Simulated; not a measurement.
# Charge state +1 of I_O in CaO (Fm-3m)

Aim: the structure, spin and electronic states of I_O in CaO (Fm-3m) with charge +1. The model is a cell of 54 host atoms with 1 O taken out and 1 I put in.

Calculated with an electronic-structure code; plane-wave PAW DFT, r2SCAN; relaxation and single points of a defect supercell at fixed charge in a uniform background.

## (1) Starting point

The cell holds 54 atoms: 27 Ca, 26 O and 1 I. Cell: a = 10.173 Å, b = 10.173 Å, c = 10.173 Å, α = 60.0°, β = 60.0°, γ = 60.0°. It derives from CaO (space group Fm-3m). Nearest the centre at fractional (0.500, 0.500, 0.500): I28 at 0.00 Å, Ca51 at 2.40 Å, Ca47 at 2.40 Å, Ca35 at 2.40 Å, Ca45 at 2.40 Å, Ca29 at 2.40 Å, Ca33 at 2.40 Å, O22 at 3.39 Å. The cell carries charge +1.

Structure file:

```xyz
54
Lattice="0.0000 7.1931 7.1931 7.1931 0.0000 7.1931 7.1931 7.1931 0.0000" Properties=species:S:1:pos:R:3 pbc="T T T"
Ca    0.0000    0.0000    0.0000
O     2.3977    2.3977    2.3977
Ca    2.3977    2.3977    0.0000
O     4.7954    4.7954    2.3977
Ca    4.7954    4.7954    0.0000
O     7.1931    7.1931    2.3977
Ca    2.3977    0.0000    2.3977
O     4.7954    2.3977    4.7954
Ca    4.7954    2.3977    2.3977
O     7.1931    4.7954    4.7954
Ca    7.1931    4.7954    2.3977
O     9.5908    7.1931    4.7954
Ca    4.7954    0.0000    4.7954
O     7.1931    2.3977    7.1931
Ca    7.1931    2.3977    4.7954
O     9.5908    4.7954    7.1931
Ca    9.5908    4.7954    4.7954
O    11.9885    7.1931    7.1931
Ca    0.0000    2.3977    2.3977
O     2.3977    4.7954    4.7954
Ca    2.3977    4.7954    2.3977
O     4.7954    7.1931    4.7954
Ca    4.7954    7.1931    2.3977
O     7.1931    9.5908    4.7954
Ca    2.3977    2.3977    4.7954
O     4.7954    4.7954    7.1931
Ca    4.7954    4.7954    4.7954
I     7.1931    7.1931    7.1931
Ca    7.1931    7.1931    4.7954
O     9.5908    9.5908    7.1931
Ca    4.7954    2.3977    7.1931
O     7.1931    4.7954    9.5908
Ca    7.1931    4.7954    7.1931
O     9.5908    7.1931    9.5908
Ca    9.5908    7.1931    7.1931
O    11.9885    9.5908    9.5908
Ca    0.0000    4.7954    4.7954
O     2.3977    7.1931    7.1931
Ca    2.3977    7.1931    4.7954
O     4.7954    9.5908    7.1931
Ca    4.7954    9.5908    4.7954
O     7.1931   11.9885    7.1931
Ca    2.3977    4.7954    7.1931
O     4.7954    7.1931    9.5908
Ca    4.7954    7.1931    7.1931
O     7.1931    9.5908    9.5908
Ca    7.1931    9.5908    7.1931
O     9.5908   11.9885    9.5908
Ca    4.7954    4.7954    9.5908
O     7.1931    7.1931   11.9885
Ca    7.1931    7.1931    9.5908
O     9.5908    9.5908   11.9885
Ca    9.5908    9.5908    9.5908
O    11.9885   11.9885   11.9885
```

Known beforehand: the electronic dielectric constant, 3.85, and the static one, 16.67, computed on the host (DFPT, PBEsol, on the r2SCAN cell), and a cell off the functional's own equilibrium shifts the ionic part.

The cell's shortest repeat is 10.2 Å.

## (2) Relaxing the atoms, r2SCAN

Each atom starts 0.05 Å or so off its site in a random direction: a symmetric start keeps its symmetry, and would miss off-centre moves and Jahn–Teller distortions. Forces are taken at one point at (¼, ¼, ¼). The cell holds 1 electron fewer than the neutral one, with a uniform background that keeps it neutral on the whole.

The input, qp1.relax/input.yaml:

```yaml
crystal:
  lattice:
    - [0.0, 2.39769239, 2.39769239]
    - [2.39769239, 0.0, 2.39769239]
    - [2.39769239, 2.39769239, 0.0]
  atoms:
    - { symbol: Ca, position: [0.0, 0.0, 0.0] }
    - { symbol: O, position: [0.5, 0.5, 0.5] }
  supercell: [3, 3, 3]
  defects: [{ substitution: { at: 27, symbol: I } }]
total_charge: 1
basis:
  ecutwfc: 500
  xc_grid: 2
hamiltonian:
  xc: r2scan
  pseudopotentials: { kind: paw, paw: { folder: soft_1 } }
kpoints:
  mp_grid: { grid: [1, 1, 1], shift: [0.25, 0.25, 0.25] }
scf:
  occupations: { method: fixed }
  max_iter: 60
output:
  forces: true
  charged_corrections: { epsilon: 3.85, static_epsilon: 16.67 }
relax:
  f_tol: 0.02
  max_steps: 80
  random_displacement: { amplitude: 0.05, seed: 7112 }
checkpoint:
  write: "../qp1.relax.run"
  compress: false
  write_wavefunctions: true
  write_every: 100000
```

Started as:

```
$ dft run input.yaml --threads 4 --pin off --max-ram 15073MiB --backend cpu --events-out ev --progress --plain --runs-dir out
```

Numbers of over 12 decimals in the logs are rounded to 6 here.

The log of the run:

```text
[... repeated set-up lines and file paths are left out, and long positions are rounded to six places ...]
Engine: dft, x86_64-unknown-linux-gnu
Pseudopotentials: kind: paw
Pseudopotential: Ca, paw, valence charge 10, recommended cutoff 500 eV (meta_gga), soft_1/Ca.paw
Pseudopotential: O, paw, valence charge 6, recommended cutoff 500 eV (meta_gga), soft_1/O.paw
Pseudopotential: I, paw, valence charge 17, recommended cutoff 500 eV (meta_gga), soft_1/I.paw
Functional definition: r2SCAN
  parameter k0 = 0.174
  parameter k1 = 0.065
  parameter a1 = 4.9479
  exchange = r2scan_x(k0 = k0, k1 = k1, a1 = a1)
  correlation = r2scan_c
Crystal: 54 atoms, lattice volume = 744.345 Å³
Basis set: ecut = 500 eV, 18883 PW (Γ), exchange–correlation on 150×150×150 points (8 copies of the dense FFT grid, shifted against one another)
Bands: 275, of which v1, the nominal top of the filled ones, is band 221 counted from 1 (220 counted from 0)
Symmetry: 1 space group operations
k-points: 1
Non-local potential: Ca, projectors of the file, l = 0: 3, l = 1: 2, l = 2: 2
Non-local potential: O, projectors of the file, l = 0: 2, l = 1: 2, l = 2: 1
Non-local potential: I, projectors of the file, l = 0: 2, l = 1: 2, l = 2: 2, l = 3: 1
PAW form: soft (Blöchl's): semilocal exchange-correlation on the pseudo side does not see the compensation charge
PAW frozen core: Ca, regenerated for the run's functional (the file was generated under x = pbe(κ = 0.804, μ = 0.219515), c = pbe(β = 0.066725))
PAW frozen core: O, regenerated for the run's functional (the file was generated under x = pbe(κ = 0.804, μ = 0.219515), c = pbe(β = 0.066725))
PAW frozen core: I, regenerated for the run's functional (the file was generated under x = pbe(κ = 0.804, μ = 0.219515), c = pbe(β = 0.066725))
PAW one-centre angular grid: Ca, 302 points (default); XC on 160 Gauss nodes
PAW one-centre angular grid: O, 302 points (default); XC on 160 Gauss nodes
PAW one-centre angular grid: I, 590 points (default); XC on 160 Gauss nodes
Initial density: superposition of atomic densities (chi_scale 0.1, normalization cell, long waves kept (reshape's long-wave potential 0.03 eV rms))
Initial wavefunctions: pseudopotential atomic-orbital guess
Functional: x = r2scan, c = r2scan; τ floored in thin density (d = 2e-4 eV/Å³)
SCF iter   1: F=—  HF=-71602.964693 eV  |F-HF|=—  |Δ(HF+E_count)|=         —  Δρ=8.64e-2  dr2=5.00e1  dr2_τ=1.33e0  ethr=3.10e-3  ⟨swp⟩=10.0  Hψ=1182  notcnv=0  defer=51
preconditioner: auto → Resta (q_TF=auto, 2.501 Å⁻¹)  ε∞=3.1  [insulator: Δε(μ)=2.666 eV  Ē_g=18.217 eV  n_scr=180 (ndim 8)  ℏωp=26.5 eV  f_vac=0.000  ε∞_Penn≈3.1]
SCF iter   2: F=—  HF=-71597.363317 eV  |F-HF|=—  |Δ(HF+E_count)|=    5.60e0  Δρ=3.64e-2  dr2=1.13e1  dr2_τ=1.51e0  ethr=3.10e-3  ⟨swp⟩=5.0  Hψ=529  notcnv=0  defer=50
SCF iter   3: F=—  HF=-71596.895550 eV  |F-HF|=—  |Δ(HF+E_count)|=   4.68e-1  Δρ=1.81e-2  dr2=2.39e0  dr2_τ=2.00e-1  ethr=2.56e-3  ⟨swp⟩=3.0  Hψ=341  notcnv=0  defer=51
SCF iter   4: F=—  HF=-71597.714703 eV  |F-HF|=—  |Δ(HF+E_count)|=   8.19e-1  Δρ=6.70e-3  dr2=3.66e-1  dr2_τ=1.50e-2  ethr=5.42e-4  ⟨swp⟩=4.0  Hψ=386  notcnv=0  defer=51
SCF iter   5: F=—  HF=-71597.782235 eV  |F-HF|=—  |Δ(HF+E_count)|=   6.75e-2  Δρ=2.20e-3  dr2=3.19e-2  dr2_τ=3.02e-3  ethr=8.29e-5  ⟨swp⟩=3.0  Hψ=448  notcnv=0  defer=52
SCF iter   6: F=—  HF=-71597.779778 eV  |F-HF|=—  |Δ(HF+E_count)|=   2.46e-3  Δρ=5.23e-4  dr2=1.72e-3  dr2_τ=2.28e-4  ethr=7.22e-6  ⟨swp⟩=3.0  Hψ=349  notcnv=0  defer=52
SCF iter   7: F=—  HF=-71597.781971 eV  |F-HF|=—  |Δ(HF+E_count)|=   2.19e-3  Δρ=1.31e-4  dr2=7.37e-5  dr2_τ=1.23e-5  ethr=3.90e-7  ⟨swp⟩=3.0  Hψ=499  notcnv=0  defer=52
SCF iter   8: F=—  HF=-71597.782044 eV  |F-HF|=—  |Δ(HF+E_count)|=   7.38e-5  Δρ=4.59e-5  dr2=1.08e-5  dr2_τ=1.53e-6  ethr=2.26e-9  ⟨swp⟩=6.0  Hψ=1026  notcnv=0
SCF iter   9: F=-71597.782045 eV  HF=-71597.782046 eV  |F-HF|=1.24e-6  |Δ(HF+E_count)|=   1.70e-6  Δρ=1.91e-5  dr2=2.00e-6  dr2_τ=3.03e-7  ethr=2.26e-9  ⟨swp⟩=5.0  Hψ=791  notcnv=0
SCF 1 converged in 9 iterations: F = -71597.782045 eV  dr2 = 2.00e-6
  greatest PAW one-centre occupation: 0.999 electrons in one spin orbital (limit 2), on the I atom at site 27 (counted from 0), in its partial waves of l = 2
relax step   1: F+E_penalty+E_count = -71597.78204476 eV  Δ(F+E_penalty+E_count) = +0.000e0 eV  max|allowed force component| = 9.977e0 eV/Å  Δτ_max = 0.0000 Å  (9 SCF iters, dr2 threshold 1.00e-5 eV, accepted)
[... the SCF cycles and remarks between the steps are left out from here to the last step ...]
relax step   2: F+E_penalty+E_count = -71603.23733809 eV  Δ(F+E_penalty+E_count) = -5.455e0 eV  max|allowed force component| = 3.529e0 eV/Å  Δτ_max = 0.1950 Å  (6 SCF iters, dr2 threshold 1.00e-4 eV, accepted)
relax step   3: F+E_penalty+E_count = -71604.83854313 eV  Δ(F+E_penalty+E_count) = -1.601e0 eV  max|allowed force component| = 5.104e-1 eV/Å  Δτ_max = 0.1848 Å  (6 SCF iters, dr2 threshold 1.00e-4 eV, accepted)
relax step   4: F+E_penalty+E_count = -71604.92951920 eV  Δ(F+E_penalty+E_count) = -9.098e-2 eV  max|allowed force component| = 2.012e-2 eV/Å  Δτ_max = 0.0366 Å  (5 SCF iters, dr2 threshold 1.63e-5 eV, accepted)
relax step   5: F+E_penalty+E_count = -71604.92952308 eV  Δ(F+E_penalty+E_count) = -3.879e-6 eV  max|allowed force component| = 2.008e-2 eV/Å  Δτ_max = 0.0000 Å  (4 SCF iters, accepted)
SCF iter   1: F=—  HF=-71604.927646 eV  |F-HF|=—  |Δ(HF+E_count)|=         —  Δρ=2.13e-4  dr2=3.09e-4  dr2_τ=4.61e-3  ethr=1.07e-6  ⟨swp⟩=6.0  Hψ=527  notcnv=0  defer=52
SCF iter   2: F=—  HF=-71604.928462 eV  |F-HF|=—  |Δ(HF+E_count)|=   8.16e-4  Δρ=9.92e-5  dr2=7.55e-5  dr2_τ=6.62e-6  ethr=6.99e-8  ⟨swp⟩=2.0  Hψ=511  notcnv=0  defer=52
SCF iter   3: F=—  HF=-71604.929919 eV  |F-HF|=—  |Δ(HF+E_count)|=   1.46e-3  Δρ=4.56e-5  dr2=1.11e-5  dr2_τ=2.17e-6  ethr=1.71e-8  ⟨swp⟩=2.0  Hψ=416  notcnv=0  defer=52
SCF iter   4: F=—  HF=-71604.929919 eV  |F-HF|=—  |Δ(HF+E_count)|=   5.05e-8  Δρ=1.52e-5  dr2=9.76e-7  dr2_τ=2.30e-7  ethr=2.51e-9  ⟨swp⟩=2.0  Hψ=335  notcnv=0  defer=52
SCF iter   5: F=—  HF=-71604.929920 eV  |F-HF|=—  |Δ(HF+E_count)|=   5.04e-7  Δρ=4.60e-6  dr2=1.36e-7  dr2_τ=2.54e-8  ethr=2.21e-10  ⟨swp⟩=2.0  Hψ=440  notcnv=0  defer=52
SCF iter   6: F=-71604.929920 eV  HF=-71604.929920 eV  |F-HF|=3.84e-9  |Δ(HF+E_count)|=   2.48e-8  Δρ=1.44e-6  dr2=7.72e-9  dr2_τ=1.34e-9  ethr=2.26e-11  ⟨swp⟩=4.0  Hψ=937  notcnv=0
SCF 6 converged in 6 iterations: F = -71604.929920 eV  dr2 = 7.72e-9
relax step   6: F+E_penalty+E_count = -71604.92991961 eV  Δ(F+E_penalty+E_count) = -3.965e-4 eV  max|allowed force component| = 4.583e-3 eV/Å  Δτ_max = 0.0032 Å  (6 SCF iters, accepted)
NSCF: frozen V_eff on 1 k-points
the band table was solved once a step of the walk had ended and its energy, with any forces and stress, was formed, with the checks that follow a solve (1252 applications of the Hamiltonian). They found nothing against the state; [...]
iter 1 solved again at ethr=1.72e-12 eV; its pass at ethr=3.10e-3 eV (dr2=7.62e-9 eV) is discarded
SCF iter   1: F=—  HF=-71604.929920 eV  |F-HF|=—  |Δ(HF+E_count)|=         —  Δρ=1.44e-6  dr2=7.72e-9  dr2_τ=1.34e-9  ethr=1.72e-12  ⟨swp⟩=2.0  Hψ=932  notcnv=0
SCF iter   2: F=-71604.929920 eV  HF=-71604.929920 eV  |F-HF|=2.05e-9  |Δ(HF+E_count)|=   3.43e-9  Δρ=7.74e-7  dr2=2.23e-9  dr2_τ=4.68e-10  ethr=1.72e-12  ⟨swp⟩=3.0  Hψ=712  notcnv=0
SCF 7 converged in 2 iterations: F = -71604.929920 eV  dr2 = 2.23e-9
NSCF: frozen V_eff on 1 k-points
the band table was solved once a step of the walk had ended and its energy, with any forces and stress, was formed, with the checks that follow a solve (910 applications of the Hamiltonian). They found nothing against the state; [...]
SCF converged after 2 iterations
Free energy (F): -71604.929920 eV
Harris-Foulkes:  -71604.929920 eV  (|F-HF|=2.05e-9)
Internal energy: -71604.929920 eV  (E = F + TS)
E sigma→0 (E₀):  -71604.929920 eV
Fermi energy:    7.875290 eV
--- Per-component energies (eV) ---
  E_band       = -3205.213457
  E_kinetic    = 11530.441409
  E_local      = -25153.148143  (includes V_loc(G=0)·N_el)
  E_nonlocal   = 3885.366952
  E_hartree    = 8585.012565
  E_xc         = -5435.471004
  E_vxc        = -7712.046850  (∫ρ·V_xc dr)
  E_paw        = -32612.796798  (= ΣΔE_a)
  E_vpaw       = -3397.281829  (= ΣTr[D̂ρ^β])
  E_aug_tail   = 0.006382  (compensation charges beyond the density's cutoff)
  E_vtau       = 471.423183  (kinetic-family band-sum trace: ∫τ·v_τ [+ j·A + Jᵃ·Aᵃ] dr)
  E_ewald      = -32397.625936
  E_core_change = -6.715348  (= ΣΔE_core)
  E_smearing   = -0.000000  (= −TS)
  E_closure    = -0.000000  (closes the sum)
  E_deformation_potential = 19.805220  (in the stress; not in F)
  Σ components = -71604.929920   (vs F -71604.929920, Δ=0.00e0)
--- Forces (eV/Å), atoms counted from 1 ---
  atom   1  Ca    -0.00094692    -0.00055664    -0.00148681
  atom   2  O     -0.00067325    -0.00013940    -0.00108510
  [... 9 atoms left out ...]
  atom  12  O     -0.00016631    -0.00025286    -0.00030533
  [... 15 atoms left out ...]
  atom  28  I      0.00007384    -0.00025204    -0.00213088
  atom  29  Ca     0.00000910     0.00039328    -0.00532360
  atom  30  O     -0.00174712    -0.00188856    -0.00094621
  [... 1 atom left out ...]
  atom  32  O     -0.00064009     0.00050144    -0.00208195
  atom  33  Ca    -0.00147343    -0.00384835    -0.00124891
  [... 1 atom left out ...]
  atom  35  Ca     0.00343730    -0.00011880    -0.00146137
  [... 9 atoms left out ...]
  atom  45  Ca    -0.00370915    -0.00083119    -0.00113563
  [... 1 atom left out ...]
  atom  47  Ca     0.00103886     0.00431524    -0.00079463
  [... 3 atoms left out ...]
  atom  51  Ca    -0.00034898    -0.00102292     0.00298619
  [... 3 atoms left out ...]
  max |Σ_I F_I| component: 4.30e-2 eV/Å
--- Charged-cell corrections in eV (Makov–Payne, q = +1.000 e, ε = 16.670) ---
  F (periodic)     = -71604.929920  (uncorrected; the corrections below are reported, never added to it)
  E_corr1          = +0.137647  (monopole, q²α_M/2εL)
  F Makov-Payne    = -71604.792272  (F + E_corr1; no measured alignment; for a localised charge, not one spread in a band: unchecked)
  no potential alignment in this run, which stands beside a crystal: run the host's input off dft write-host-input, and read the two finished runs by dft place-levels (neither reads a slab, a wire or a sheet, whose cell leaves a vacuum)
--- Band table (eV) ---
  k-point 0: bands = ["-37.0726", "-37.0726", "-37.0372", "-37.0353", [... 267 left out ...] "16.1959", "16.1960", "16.2514", "16.2516"]
--- Relaxed structure (6 steps of the walk, 6 accepted, 0 SCFs on fresh bases) ---
  F+E_penalty+E_count = -71604.92991961 eV   max|allowed force component| = 4.583e-3 eV/Å
  atoms:
    - { symbol: Ca, position: [-0.000342, -0.000145, 0.000189] }
    - { symbol: O, position: [0.165774, 0.166027, 0.166390] }
    [... 9 atoms left out ...]
    - { symbol: O, position: [0.164060, 0.499850, 0.835750] }
    [... 15 atoms left out ...]
    - { symbol: I, position: [0.499686, 0.499883, 0.500148] }
    - { symbol: Ca, position: [0.311157, 0.311406, 0.688733] }
    - { symbol: O, position: [0.499593, 0.499814, 0.835770] }
    [... 1 atom left out ...]
    - { symbol: O, position: [0.499628, 0.835436, 0.164629] }
    - { symbol: Ca, position: [0.311137, 0.688462, 0.311714] }
    [... 1 atom left out ...]
    - { symbol: Ca, position: [0.311041, 0.688332, 0.688682] }
    [... 9 atoms left out ...]
    - { symbol: Ca, position: [0.688219, 0.311353, 0.311699] }
    [... 1 atom left out ...]
    - { symbol: Ca, position: [0.688117, 0.311219, 0.688691] }
    [... 3 atoms left out ...]
    - { symbol: Ca, position: [0.688167, 0.688353, 0.311597] }
    [... 3 atoms left out ...]
```

Elapsed: 2.4 min, on 4 threads of Intel Xeon Platinum 8259CL at 2.50GHz (Skylake/Cascade Lake), shared host; peak memory 2 GiB.

Step by step:

```
step  energy less that of the first step (eV)  largest force component (eV/Å)
   1                                   0.0000                          9.9765
   2                                  -5.4553                          3.5287
   3                                  -7.0565                          0.5104
   4                                  -7.1475                          0.0201
   5                                  -7.1475                          0.0201
   6                                  -7.1479                          0.0046
```

The atoms that moved most (Å, from the sites as typed, ahead of the random displacement, the mean shift of all atoms taken out):

```
atom      dx      dy      dz  length
Ca51  -0.001   0.000   0.315   0.315
Ca45  -0.314   0.001   0.001   0.314
Ca47  -0.001   0.314  -0.001   0.314
Ca35   0.314  -0.001  -0.001   0.314
Ca33   0.001  -0.314   0.001   0.314
Ca29   0.001   0.000  -0.313   0.313
 O50   0.000   0.000   0.076   0.076
 O38  -0.075   0.000   0.000   0.075
```

The largest force component ends at 0.0046 eV/Å, within the tolerance of 0.02 eV/Å. The energy fell by 7.15 eV, counted from the randomly displaced start.

Neighbours of I28 at the end:

```
atom  distance (Å)
Ca51         2.711
Ca47         2.712
Ca45         2.712
Ca33         2.712
Ca35         2.712
Ca29         2.712
 O46         3.413
 O34         3.413
 O44         3.413
 O32         3.413
 O26         3.413
 O30         3.413
 O40         3.414
 O16         3.414
 O22         3.414
 O10         3.414
```

(Part 1 of 2 ends here.)

[Logs are printed without paths, hosts, clocks, repeated set-up lines and the standing remarks that a program may print on its own settings, such as how far it seeks lower states.]

[Hosts, paths, dates, database ids (printed as entryN), source tags and the programs' standing remarks are cut or masked in the printed files.]

[A defect's name tells the site on which it was built; relaxed atoms can leave that site.]

[For some hosts the program warned that the k-mesh of the response run may be too coarse for force constants and the static dielectric constant; such warnings are not shown here.]
